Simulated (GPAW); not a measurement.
**Se K-edge XANES of MgSe (F-43m)**

What does one-electron theory with a core hole give for the Se K edge of MgSe (F-43m)?

Main program and level: GPAW 26.7.0; X-ray absorption from dipole matrix elements to empty bands, plane-wave PAW LDA.

Report form: the programs' logs are mostly left out.

## Step 1: Set-up

It takes space group F-43m (No. 216, cubic). The conventional cell has a = 5.938 Å, b = 5.938 Å, c = 5.938 Å, α = 90.00°, β = 90.00°, γ = 90.00°. Se has 4 Mg at 2.57 Å nearest. Nearest to Mg lie 4 Se at 2.57 Å. Farther neighbours and most contacts between anions are not listed.

Structure file:

```cif
data_structure
_symmetry_space_group_name_H-M 'P 1'
_symmetry_Int_Tables_number 1
_cell_length_a 4.1987
_cell_length_b 4.1987
_cell_length_c 4.1987
_cell_angle_alpha 60.000
_cell_angle_beta 60.000
_cell_angle_gamma 60.000
_cell_volume 52.34
loop_
_atom_site_label
_atom_site_type_symbol
_atom_site_fract_x
_atom_site_fract_y
_atom_site_fract_z
_atom_site_occupancy
Se1 Se 0.75000 0.75000 0.75000 1
Mg2 Mg 0.00000 0.00000 0.00000 1
```

## Step 2: Ground state of the crystal

A plain self-consistent run shows whether there is a gap, which decides the set-up of the core-hole run.

The input, scf.py:

```python
import numpy as np
from ase import Atoms
from ase.parallel import parprint, paropen
from gpaw import GPAW, PW, FermiDirac, Mixer, MixerDif, setup_paths
from gpaw.test import gen
setup_paths.insert(0, '.')
gen('Se', name='nch1s', xcname='LDA', corehole=(1, 0, 0), write_xml=True)
from gpaw.mpi import world
world.barrier()

atoms = Atoms('SeMg',
    cell=[[0, 2.96892769, 2.96892769],
     [2.96892769, 0, 2.96892769],
     [2.96892769, 2.96892769, 0]],
    scaled_positions=[[0.75, 0.75, 0.75],
     [0, 0, 0]],
    pbc=True)
atoms.calc = calc = GPAW(legacy_gpaw=True, mode=PW(430, force_complex_dtype=True), xc='LDA', setups={0: 'nch1s'},
    kpts={'size': (7, 7, 7), 'gamma': True}, occupations=FermiDirac(0.05),
    charge=0, mixer=Mixer(0.1, 5, 50), maxiter=150,
    convergence={'density': 0.0001, 'eigenstates': 1e-6}, txt='scf.txt')
energy = atoms.get_potential_energy() + calc.get_reference_energy()
ef = calc.get_fermi_level()
out = dict(energy=energy, fermi=ef, forces=atoms.get_forces().tolist())
parprint(f'all-electron energy {energy:.4f} eV, Fermi level {ef:.4f} eV')
ev = np.array([[calc.get_eigenvalues(k, s) for k in range(len(calc.get_ibz_k_points()))] for s in range(calc.get_number_of_spins())])
out['homo'], out['lumo'], out['counts'] = ev[ev < ef].max(), ev[ev > ef].min(), sorted(set((ev < ef).sum((0, 2)).tolist()))
out['filled'] = (ev[:, 0] < ef).sum(1).tolist()
import json
with paropen('out.json', 'w') as f:
    json.dump(out, f)
```

Run with:

```
> OMP_NUM_THREADS=1 mpirun -n 4 gpaw python scf.py
```

It took 3.8 s on 4 MPI ranks of Intel Xeon 6975P-C (Granite Rapids), shared host; peak memory 0.17 GiB.

The mesh shows a gap of 2.41 eV, so the hole is first treated in a charged cell, without the excited electron.

## Step 3: Spectrum without a core hole, Se atom 1

Without a hole the spectrum is the empty density of states of the right symmetry on the absorber, weighted by matrix elements. It needs only the small cell and serves as the baseline. The data set with a hole of occupation 0 only carries the core orbital.

The absorber has 4 Mg at 2.57 Å (tetrahedral, site symmetry -43m).

The input, xas.py:

```python
import numpy as np
from ase import Atoms
from ase.parallel import parprint, paropen
from gpaw import GPAW, PW, FermiDirac, Mixer, MixerDif, setup_paths
from gpaw.test import gen
setup_paths.insert(0, '.')
gen('Se', name='nch1s', xcname='LDA', corehole=(1, 0, 0), write_xml=True)
from gpaw.mpi import world
world.barrier()

atoms = Atoms('SeMg',
    cell=[[0, 2.96892769, 2.96892769],
     [2.96892769, 0, 2.96892769],
     [2.96892769, 2.96892769, 0]],
    scaled_positions=[[0.75, 0.75, 0.75],
     [0, 0, 0]],
    pbc=True)
atoms.calc = calc = GPAW(legacy_gpaw=True, mode=PW(430, force_complex_dtype=True), xc='LDA', setups={0: 'nch1s'},
    kpts={'size': (7, 7, 7), 'gamma': True}, occupations=FermiDirac(0.02),
    charge=0, mixer=Mixer(0.1, 5, 50), maxiter=150,
    convergence={'density': 0.0001, 'eigenstates': 1e-6}, txt='scf.txt')
energy = atoms.get_potential_energy() + calc.get_reference_energy()
ef = calc.get_fermi_level()
out = dict(energy=energy, fermi=ef, forces=atoms.get_forces().tolist())
parprint(f'all-electron energy {energy:.4f} eV, Fermi level {ef:.4f} eV')
ev = np.array([[calc.get_eigenvalues(k, s) for k in range(len(calc.get_ibz_k_points()))] for s in range(calc.get_number_of_spins())])
out['homo'], out['lumo'], out['counts'] = ev[ev < ef].max(), ev[ev > ef].min(), sorted(set((ev < ef).sum((0, 2)).tolist()))
out['filled'] = (ev[:, 0] < ef).sum(1).tolist()

from ase.units import Ha
from gpaw.xas import dipole_matrix_elements
nb = int(calc.get_number_of_electrons() / 2) + 34
top = nb
nscf = calc.fixed_density(kpts={'size': (6, 6, 6), 'gamma': True},
    convergence={'eigenstates': 1.0}, txt='nscf.txt')
nscf.diagonalize_full_hamiltonian(nbands=nb)
cell = atoms.cell.array
ops = [cell.T @ U.T @ np.linalg.inv(cell.T) for U in nscf.wfs.kd.symmetry.op_scc]
filled = [8]  # bands filled in the ground state, by spin
E = np.arange(-25, 34, 0.1)
fwhm = np.interp(E, [4, 25], [2.33, 3.5])
Y, X, zero, highest = 0, 0, 1e9, 1e9
for spin in range(nscf.get_number_of_spins()):
    wfs = nscf.wfs
    mine = wfs.bd.get_slice()  # this rank's bands
    A = dipole_matrix_elements(wfs.setups[0])
    eps = np.zeros((wfs.kd.nibzkpts, nb))
    d = np.zeros((3, A.shape[1], wfs.kd.nibzkpts, nb), complex)
    for kpt in wfs.kpt_u:
        if kpt.s == spin and 0 in kpt.P_ani:
            eps[kpt.k, mine] = kpt.eps_n * Ha
            d[:, :, kpt.k, mine] = (kpt.weight * wfs.nspins / 2) ** 0.5 * np.inner(A, kpt.P_ani[0])
    world.sum(eps)
    world.sum(d)
    T = np.einsum('amkn,bmkn->abkn', d, d.conj()).real
    T = sum(np.einsum('ai,ijkn,bj->abkn', R, T, R) for R in ops) / len(ops)
    empty = np.ones_like(eps, bool) & (np.arange(nb) >= filled[spin])
    zero, highest = min(zero, eps[empty].min()), min(highest, eps[:, top - 1].min())
    lines = [(eps, T, empty)] if spin == 0 else lines + [(eps, T, empty)]
for eps, T, empty in lines:
    f = np.einsum('aakn->akn', T).reshape(3, -1)
    x = eps.ravel() - zero
    w = np.interp(x, E, fwhm) / 2.35482
    g = np.exp(-0.5 * ((E[:, None] - x) / w) ** 2) / (w * (2 * np.pi) ** 0.5)
    Y = Y + (f * empty.ravel()) @ g.T
    X = X + (f * ~empty.ravel()) @ g.T
out.update(E=E.round(2).tolist(), xas=Y.tolist(), xes=X.tolist(), zero=zero, valid=highest - zero, nk=len(eps), nb=nb)
for i in range(0, len(E), 10):
    parprint(f'{E[i]:7.2f}', *(f'{v:10.3e}' for v in Y[:, i]))
import json
with paropen('out.json', 'w') as f:
    json.dump(out, f)
```

Run with:

```
> OMP_NUM_THREADS=1 mpirun -n 4 gpaw python xas.py
```

The job ended after 10 s (4 MPI ranks; peak memory 0.3 GiB; 40 s of CPU time).

The Se K spectrum, Se atom 1, no core hole (energy from the lowest empty level; intensity scaled to a mean of 1 over the first 20 eV):

```csv
E (eV),intensity
-2.00,0.00
-1.25,0.00
-0.50,0.02
0.25,0.09
1.00,0.25
1.75,0.52
2.50,0.81
3.25,1.04
4.00,1.21
4.75,1.40
5.50,1.56
6.25,1.53
7.00,1.32
7.75,1.11
8.50,0.96
9.25,0.86
10.00,0.80
10.75,0.78
11.50,0.78
12.25,0.84
13.00,1.00
13.75,1.16
14.50,1.20
15.25,1.08
16.00,0.96
16.75,0.98
17.50,1.09
18.25,1.19
19.00,1.17
19.75,1.04
20.50,0.91
21.25,0.88
22.00,0.97
22.75,1.10
23.50,1.17
24.25,1.12
25.00,0.98
25.75,0.82
26.50,0.69
27.25,0.62
28.00,0.61
28.75,0.63
29.50,0.66
30.25,0.68
31.00,0.68
31.75,0.66
```

Main maxima below 30 eV (height): 5.8 eV (1.57), 14.2 eV (1.21), 18.4 eV (1.19) and 23.6 eV (1.17). A K edge sees empty p states on the absorber.

The same matrix elements for filled bands give the Se K emission of Se atom 1 (ground-state approximation; energy from the lowest empty level, largest value 1):

```csv
E (eV),emission
-24.00,0.00
-23.25,0.00
-22.50,0.00
-21.75,0.00
-21.00,0.00
-20.25,0.00
-19.50,0.00
-18.75,0.00
-18.00,0.00
-17.25,0.00
-16.50,0.00
-15.75,0.00
-15.00,0.00
-14.25,0.00
-13.50,0.00
-12.75,0.00
-12.00,0.00
-11.25,0.00
-10.50,0.00
-9.75,0.00
-9.00,0.00
-8.25,0.00
-7.50,0.02
-6.75,0.09
-6.00,0.25
-5.25,0.49
-4.50,0.75
-3.75,0.97
-3.00,0.94
-2.25,0.62
-1.50,0.26
-0.75,0.07
0.00,0.01
0.75,0.00
1.50,0.00
2.25,0.00
3.00,0.00
```

Emission maxima: -3.4 eV (1.00).

## Step 4: Supercell without a hole, the energy reference

The photon energy needs a difference of total energies, so the cell and mesh of the coming hole run are first run without a hole.

Edit scf.py of step 2 so:

```diff
@@ -10,11 +10,17 @@
 
-atoms = Atoms('SeMg',
-    cell=[[0, 2.96892769, 2.96892769],
-     [2.96892769, 0, 2.96892769],
-     [2.96892769, 2.96892769, 0]],
+atoms = Atoms('Se4Mg4',
+    cell=[[0, 0, 5.93785539],
+     [5.93785539, 0, 0],
+     [0, 5.93785539, 0]],
     scaled_positions=[[0.75, 0.75, 0.75],
-     [0, 0, 0]],
+     [0.75, 0.25, 0.25],
+     [0.25, 0.25, 0.75],
+     [0.25, 0.75, 0.25],
+     [0, 0, 0],
+     [0, 0.5, 0.5],
+     [0.5, 0.5, 0],
+     [0.5, 0, 0.5]],
     pbc=True)
 atoms.calc = calc = GPAW(legacy_gpaw=True, mode=PW(430, force_complex_dtype=True), xc='LDA', setups={0: 'nch1s'},
-    kpts={'size': (7, 7, 7), 'gamma': True}, occupations=FermiDirac(0.05),
+    kpts={'size': (3, 3, 3), 'gamma': True}, occupations=FermiDirac(0.02),
     charge=0, mixer=Mixer(0.1, 5, 50), maxiter=150,
```

Run with:

```
> OMP_NUM_THREADS=1 mpirun -n 4 gpaw python scf.py
```

Wall time 6.7 s (4 MPI ranks); peak memory 0.2 GiB; 26 s of CPU time.

Reference energy: -285811.556 eV with the cores included.

## Step 5: Spectrum with FCH, Se atom 1

The holes are 5.9 Å apart. In GPAW the data set carries the hole's charge, so charge=0 means a charged cell and charge=-1 a neutral one. The excited electron is left out and a uniform background balances the charge. After the field has converged, empty bands are computed with the density fixed and the dipole matrix elements are summed.

Edit xas.py of step 3 so:

```diff
@@ -6,3 +6,3 @@
 setup_paths.insert(0, '.')
-gen('Se', name='nch1s', xcname='LDA', corehole=(1, 0, 0), write_xml=True)
+gen('Se', name='fch1s', xcname='LDA', corehole=(1, 0, 1), write_xml=True)
 from gpaw.mpi import world
@@ -10,11 +10,17 @@
 
-atoms = Atoms('SeMg',
-    cell=[[0, 2.96892769, 2.96892769],
-     [2.96892769, 0, 2.96892769],
-     [2.96892769, 2.96892769, 0]],
+atoms = Atoms('Se4Mg4',
+    cell=[[0, 0, 5.93785539],
+     [5.93785539, 0, 0],
+     [0, 5.93785539, 0]],
     scaled_positions=[[0.75, 0.75, 0.75],
-     [0, 0, 0]],
+     [0.75, 0.25, 0.25],
+     [0.25, 0.25, 0.75],
+     [0.25, 0.75, 0.25],
+     [0, 0, 0],
+     [0, 0.5, 0.5],
+     [0.5, 0.5, 0],
+     [0.5, 0, 0.5]],
     pbc=True)
-atoms.calc = calc = GPAW(legacy_gpaw=True, mode=PW(430, force_complex_dtype=True), xc='LDA', setups={0: 'nch1s'},
-    kpts={'size': (7, 7, 7), 'gamma': True}, occupations=FermiDirac(0.02),
+atoms.calc = calc = GPAW(legacy_gpaw=True, mode=PW(430, force_complex_dtype=True), xc='LDA', setups={0: 'fch1s'},
+    kpts={'size': (3, 3, 3), 'gamma': True}, occupations=FermiDirac(0.02),
     charge=0, mixer=Mixer(0.1, 5, 50), maxiter=150,
@@ -31,11 +37,10 @@
 from gpaw.xas import dipole_matrix_elements
-nb = int(calc.get_number_of_electrons() / 2) + 34
-top = nb
-nscf = calc.fixed_density(kpts={'size': (6, 6, 6), 'gamma': True},
-    convergence={'eigenstates': 1.0}, txt='nscf.txt')
-nscf.diagonalize_full_hamiltonian(nbands=nb)
+nb = int(calc.get_number_of_electrons() / 2) + 127
+top, nb = nb, nb + 8 + nb // 12
+nscf = calc.fixed_density(kpts={'size': (3, 3, 3), 'gamma': True}, nbands=nb,
+    convergence={'bands': top, 'eigenstates': 5e-3}, maxiter=60, txt='nscf.txt')
 cell = atoms.cell.array
 ops = [cell.T @ U.T @ np.linalg.inv(cell.T) for U in nscf.wfs.kd.symmetry.op_scc]
-filled = [8]  # bands filled in the ground state, by spin
-E = np.arange(-25, 34, 0.1)
+filled = [32]  # bands filled in the ground state, by spin
+E = np.arange(-6, 34, 0.1)
 fwhm = np.interp(E, [4, 25], [2.33, 3.5])
```

Run with:

```
> OMP_NUM_THREADS=1 mpirun -n 4 gpaw python xas.py
```

Wall time 20 s (4 MPI ranks); peak memory 0.26 GiB.

The Se K spectrum, Se atom 1, full core hole (charged cell) (energy from the lowest empty level; intensity scaled to a mean of 1 over the first 20 eV):

```csv
E (eV),intensity
-2.0,0.00
-1.0,0.01
0.0,0.06
1.0,0.27
2.0,0.66
3.0,1.08
4.0,1.39
5.0,1.60
6.0,1.60
7.0,1.18
8.0,0.84
9.0,0.73
10.0,0.73
11.0,0.79
12.0,0.92
13.0,1.09
14.0,1.16
15.0,1.08
16.0,1.00
17.0,1.09
18.0,1.15
19.0,1.03
20.0,0.89
21.0,0.92
22.0,1.05
23.0,1.08
24.0,0.94
25.0,0.78
26.0,0.67
27.0,0.63
28.0,0.64
29.0,0.66
30.0,0.67
31.0,0.68
32.0,0.70
```

Main maxima below 30 eV (height): 5.6 eV (1.65), 14.0 eV (1.16), 17.8 eV (1.15) and 22.6 eV (1.09). 

## Step 6: Excitation energy, Se atom 1

With the excited electron kept in the cell the system stays neutral, and the energy difference is an excitation energy by itself. In a small cell that electron takes up a good share of the lowest empty band, or all of one, which shifts the value from the true onset.

Changed against the first core-hole run: core hole to XCH, with the smearing that suits a partly filled band.

Edit scf.py of step 4 so:

```diff
@@ -6,3 +6,3 @@
 setup_paths.insert(0, '.')
-gen('Se', name='nch1s', xcname='LDA', corehole=(1, 0, 0), write_xml=True)
+gen('Se', name='fch1s', xcname='LDA', corehole=(1, 0, 1), write_xml=True)
 from gpaw.mpi import world
@@ -23,5 +23,5 @@
     pbc=True)
-atoms.calc = calc = GPAW(legacy_gpaw=True, mode=PW(430, force_complex_dtype=True), xc='LDA', setups={0: 'nch1s'},
-    kpts={'size': (3, 3, 3), 'gamma': True}, occupations=FermiDirac(0.02),
-    charge=0, mixer=Mixer(0.1, 5, 50), maxiter=150,
+atoms.calc = calc = GPAW(legacy_gpaw=True, mode=PW(430, force_complex_dtype=True), xc='LDA', setups={0: 'fch1s'},
+    kpts={'size': (3, 3, 3), 'gamma': True}, occupations=FermiDirac(0.04),
+    charge=-1, mixer=Mixer(0.1, 5, 50), maxiter=150,
     convergence={'density': 0.0001, 'eigenstates': 1e-6}, txt='scf.txt')
```

Run with:

```
> OMP_NUM_THREADS=1 mpirun -n 4 gpaw python scf.py
```

Wall time 9.1 s (4 MPI ranks); peak memory 0.21 GiB; 36 s of CPU time.

## Step 7: Reference energy of the cell

The cell and mesh change for the next run, so it gets a reference energy of its own.

The input, scf.py:

```python
import numpy as np
from ase import Atoms
from ase.parallel import parprint, paropen
from gpaw import GPAW, PW, FermiDirac, Mixer, MixerDif, setup_paths
from gpaw.test import gen
setup_paths.insert(0, '.')
gen('Se', name='nch1s', xcname='LDA', corehole=(1, 0, 0), write_xml=True)
from gpaw.mpi import world
world.barrier()

atoms = Atoms('SeMg',
    cell=[[0, 2.96892769, 2.96892769],
     [2.96892769, 0, 2.96892769],
     [2.96892769, 2.96892769, 0]],
    scaled_positions=[[0.75, 0.75, 0.75],
     [0, 0, 0]],
    pbc=True)
atoms.calc = calc = GPAW(legacy_gpaw=True, mode=PW(430, force_complex_dtype=True), xc='LDA', setups={0: 'nch1s'},
    kpts={'size': (5, 5, 5), 'gamma': True}, occupations=FermiDirac(0.02),
    charge=0, mixer=Mixer(0.1, 5, 50), maxiter=150,
    convergence={'density': 0.0001, 'eigenstates': 1e-6}, txt='scf.txt')
energy = atoms.get_potential_energy() + calc.get_reference_energy()
ef = calc.get_fermi_level()
out = dict(energy=energy, fermi=ef, forces=atoms.get_forces().tolist())
parprint(f'all-electron energy {energy:.4f} eV, Fermi level {ef:.4f} eV')
ev = np.array([[calc.get_eigenvalues(k, s) for k in range(len(calc.get_ibz_k_points()))] for s in range(calc.get_number_of_spins())])
out['homo'], out['lumo'], out['counts'] = ev[ev < ef].max(), ev[ev > ef].min(), sorted(set((ev < ef).sum((0, 2)).tolist()))
out['filled'] = (ev[:, 0] < ef).sum(1).tolist()
import json
with paropen('out.json', 'w') as f:
    json.dump(out, f)
```

Wall time 3.6 s (4 MPI ranks); peak memory 0.16 GiB.

## Step 8: Spectrum with FCH, Se atom 1

A smaller cell brings the holes closer; here they are 4.2 Å apart.

Changed against the first core-hole run: supercell atoms from 8 to 2; the field's mesh follows (3×3×3 to 5×5×5).

Edit xas.py of step 5 so:

```diff
@@ -10,17 +10,11 @@
 
-atoms = Atoms('Se4Mg4',
-    cell=[[0, 0, 5.93785539],
-     [5.93785539, 0, 0],
-     [0, 5.93785539, 0]],
+atoms = Atoms('SeMg',
+    cell=[[0, 2.96892769, 2.96892769],
+     [2.96892769, 0, 2.96892769],
+     [2.96892769, 2.96892769, 0]],
     scaled_positions=[[0.75, 0.75, 0.75],
-     [0.75, 0.25, 0.25],
-     [0.25, 0.25, 0.75],
-     [0.25, 0.75, 0.25],
-     [0, 0, 0],
-     [0, 0.5, 0.5],
-     [0.5, 0.5, 0],
-     [0.5, 0, 0.5]],
+     [0, 0, 0]],
     pbc=True)
 atoms.calc = calc = GPAW(legacy_gpaw=True, mode=PW(430, force_complex_dtype=True), xc='LDA', setups={0: 'fch1s'},
-    kpts={'size': (3, 3, 3), 'gamma': True}, occupations=FermiDirac(0.02),
+    kpts={'size': (5, 5, 5), 'gamma': True}, occupations=FermiDirac(0.02),
     charge=0, mixer=Mixer(0.1, 5, 50), maxiter=150,
@@ -37,9 +31,10 @@
 from gpaw.xas import dipole_matrix_elements
-nb = int(calc.get_number_of_electrons() / 2) + 127
-top, nb = nb, nb + 8 + nb // 12
-nscf = calc.fixed_density(kpts={'size': (3, 3, 3), 'gamma': True}, nbands=nb,
-    convergence={'bands': top, 'eigenstates': 5e-3}, maxiter=60, txt='nscf.txt')
+nb = int(calc.get_number_of_electrons() / 2) + 34
+top = nb
+nscf = calc.fixed_density(kpts={'size': (6, 6, 6), 'gamma': True},
+    convergence={'eigenstates': 1.0}, txt='nscf.txt')
+nscf.diagonalize_full_hamiltonian(nbands=nb)
 cell = atoms.cell.array
 ops = [cell.T @ U.T @ np.linalg.inv(cell.T) for U in nscf.wfs.kd.symmetry.op_scc]
-filled = [32]  # bands filled in the ground state, by spin
+filled = [8]  # bands filled in the ground state, by spin
 E = np.arange(-6, 34, 0.1)
```

Run with:

```
> OMP_NUM_THREADS=1 mpirun -n 4 gpaw python xas.py
```

The job ended after 10 s (4 MPI ranks; peak memory 0.3 GiB; 40 s of CPU time).

These settings depart from the first run's and aren't meant as converged.

The scaled spectrum changes by 6 % r.m.s. The highest intensity below 24 eV goes from 5.6 eV (1.65) to 5.2 eV (1.49).

```csv
E (eV),first run,this run
-2.0,0.00,0.00
-0.5,0.02,0.03
1.0,0.27,0.25
2.5,0.88,0.86
4.0,1.39,1.35
5.5,1.65,1.48
7.0,1.18,1.16
8.5,0.77,0.83
10.0,0.73,0.71
11.5,0.85,0.84
13.0,1.09,1.13
14.5,1.13,1.25
16.0,1.00,1.00
17.5,1.13,1.16
19.0,1.03,1.10
20.5,0.88,0.87
22.0,1.05,0.97
23.5,1.02,1.07
25.0,0.78,0.86
26.5,0.65,0.68
28.0,0.64,0.65
29.5,0.67,0.65
31.0,0.68,0.65
```

(Part 1 of 2 ends here.)

[Logs are printed without paths, hosts, clocks, repeated set-up lines and the standing remarks that a program may print on its own settings, such as how far it seeks lower states.]

[Hosts, paths, dates, database ids (printed as entryN), source tags and the programs' standing remarks are cut or masked in the printed files.]

[Lists of maxima count a maximum above −3 eV only where it reaches 4 % of the highest in the window and stands out from its surroundings by 2 % of it (1.5 % where it reaches 55 %); shoulders and weaker maxima are passed over, and of the rest the first, up to two pre-edge ones and the few strongest are named.]
